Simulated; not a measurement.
Planning a run of the program on LiH2N (P-42_1m). The input:

```yaml
crystal:
  lattice:
    - [7.09925928, 0.0, 0.0]
    - [0.0, 7.09925928, 0.0]
    - [0.0, 0.0, 9.4954355]
  atoms:
    - { symbol: Li, position: [0.25, 0.25, 0.0] }
    - { symbol: Li, position: [0.0, 0.0, 0.0] }
    - { symbol: H, position: [0.0786606919, 0.3286606919, 0.3185599179] }
    - { symbol: H, position: [0.1713393081, 0.0786606919, 0.1814400821] }
    - { symbol: H, position: [0.4213393081, 0.1713393081, 0.3185599179] }
    - { symbol: H, position: [0.3286606919, 0.4213393081, 0.1814400821] }
    - { symbol: "N", position: [0.0, 0.25, 0.389254984] }
    - { symbol: "N", position: [0.25, 0.0, 0.110745016] }
    - { symbol: Li, position: [0.25, 0.25, 0.5] }
    - { symbol: Li, position: [0.0, 0.0, 0.5] }
    - { symbol: H, position: [0.0786606919, 0.3286606919, 0.8185599179] }
    - { symbol: H, position: [0.1713393081, 0.0786606919, 0.6814400821] }
    - { symbol: H, position: [0.4213393081, 0.1713393081, 0.8185599179] }
    - { symbol: H, position: [0.3286606919, 0.4213393081, 0.6814400821] }
    - { symbol: "N", position: [0.0, 0.25, 0.889254984] }
    - { symbol: "N", position: [0.25, 0.0, 0.610745016] }
    - { symbol: Li, position: [0.25, 0.75, 0.0] }
    - { symbol: Li, position: [0.0, 0.5, 0.0] }
    - { symbol: H, position: [0.0786606919, 0.8286606919, 0.3185599179] }
    - { symbol: H, position: [0.1713393081, 0.5786606919, 0.1814400821] }
    - { symbol: H, position: [0.4213393081, 0.6713393081, 0.3185599179] }
    - { symbol: H, position: [0.3286606919, 0.9213393081, 0.1814400821] }
    - { symbol: "N", position: [0.0, 0.75, 0.389254984] }
    - { symbol: "N", position: [0.25, 0.5, 0.110745016] }
    - { symbol: Li, position: [0.25, 0.75, 0.5] }
    - { symbol: Li, position: [0.0, 0.5, 0.5] }
    - { symbol: H, position: [0.0786606919, 0.8286606919, 0.8185599179] }
    - { symbol: H, position: [0.1713393081, 0.5786606919, 0.6814400821] }
    - { symbol: H, position: [0.4213393081, 0.6713393081, 0.8185599179] }
    - { symbol: H, position: [0.3286606919, 0.9213393081, 0.6814400821] }
    - { symbol: "N", position: [0.0, 0.75, 0.889254984] }
    - { symbol: "N", position: [0.25, 0.5, 0.610745016] }
    - { symbol: Li, position: [0.75, 0.25, 0.0] }
    - { symbol: Li, position: [0.5, 0.0, 0.0] }
    - { symbol: H, position: [0.5786606919, 0.3286606919, 0.3185599179] }
    - { symbol: H, position: [0.6713393081, 0.0786606919, 0.1814400821] }
    - { symbol: H, position: [0.9213393081, 0.1713393081, 0.3185599179] }
    - { symbol: H, position: [0.8286606919, 0.4213393081, 0.1814400821] }
    - { symbol: "N", position: [0.5, 0.25, 0.389254984] }
    - { symbol: "N", position: [0.75, 0.0, 0.110745016] }
    - { symbol: Li, position: [0.75, 0.25, 0.5] }
    - { symbol: Li, position: [0.5, 0.0, 0.5] }
    - { symbol: H, position: [0.5786606919, 0.3286606919, 0.8185599179] }
    - { symbol: H, position: [0.6713393081, 0.0786606919, 0.6814400821] }
    - { symbol: H, position: [0.9213393081, 0.1713393081, 0.8185599179] }
    - { symbol: H, position: [0.8286606919, 0.4213393081, 0.6814400821] }
    - { symbol: "N", position: [0.5, 0.25, 0.889254984] }
    - { symbol: "N", position: [0.75, 0.0, 0.610745016] }
    - { symbol: Li, position: [0.75, 0.75, 0.0] }
    - { symbol: Li, position: [0.5, 0.5, 0.0] }
    - { symbol: H, position: [0.5786606919, 0.8286606919, 0.3185599179] }
    - { symbol: H, position: [0.6713393081, 0.5786606919, 0.1814400821] }
    - { symbol: H, position: [0.9213393081, 0.6713393081, 0.3185599179] }
    - { symbol: H, position: [0.8286606919, 0.9213393081, 0.1814400821] }
    - { symbol: "N", position: [0.5, 0.75, 0.389254984] }
    - { symbol: "N", position: [0.75, 0.5, 0.110745016] }
    - { symbol: Li, position: [0.75, 0.75, 0.5] }
    - { symbol: Li, position: [0.5, 0.5, 0.5] }
    - { symbol: H, position: [0.5786606919, 0.8286606919, 0.8185599179] }
    - { symbol: H, position: [0.6713393081, 0.5786606919, 0.6814400821] }
    - { symbol: H, position: [0.9213393081, 0.6713393081, 0.8185599179] }
    - { symbol: H, position: [0.8286606919, 0.9213393081, 0.6814400821] }
    - { symbol: "N", position: [0.5, 0.75, 0.889254984] }
    - { symbol: "N", position: [0.75, 0.5, 0.610745016] }
kpoints:
  mp_grid: { grid: [2, 2, 1] }
hamiltonian:
  xc: lda
scf:
  occupations: { method: fixed }
gw:
  n_empty_bands: 504
  ecut_chi: 60.0
  qp_bands: [v1, c1]
  qp_kpoints: band_edges
  screening: { model: contour_deformation }
```

```sh
dft run input.yaml --threads 16 --pin off --max-ram 36864MiB --backend cpu --events-out ev --progress --plain --runs-dir out
```

**Question.** How long will it take on 16 threads of Arm Neoverse V2, shared host, and how much memory?

It took 25 s; on shared hardware allow 12 s to 49 s. Peak host memory was 3.9 GiB. The sizes that set the cost: 9315 plane waves a state, 3 irreducible k points, 584 bands summed, 511 plane waves in the screening and 7 SCF cycles.

The screening grows as filled bands × empty bands × pairs of k points, times the square of the screening basis for the matrix.

[Paths, hosts, dates, memory and timing lines, banners, echoed tables and standing remarks are left out of the program output.]

[Logs are printed without paths, hosts, clocks, repeated set-up lines and the standing remarks that a program may print on its own settings, such as how far it seeks lower states.]

[Runs of the session that timed out or met a known fault of the program may be left out.]

[Cells called generated may have been cut or substituted from an entry of the Crystallography Open Database or the Materials Project.]

[Hosts, paths, dates, database ids (printed as entryN), source tags and the programs' standing remarks are cut or masked in the printed files.]
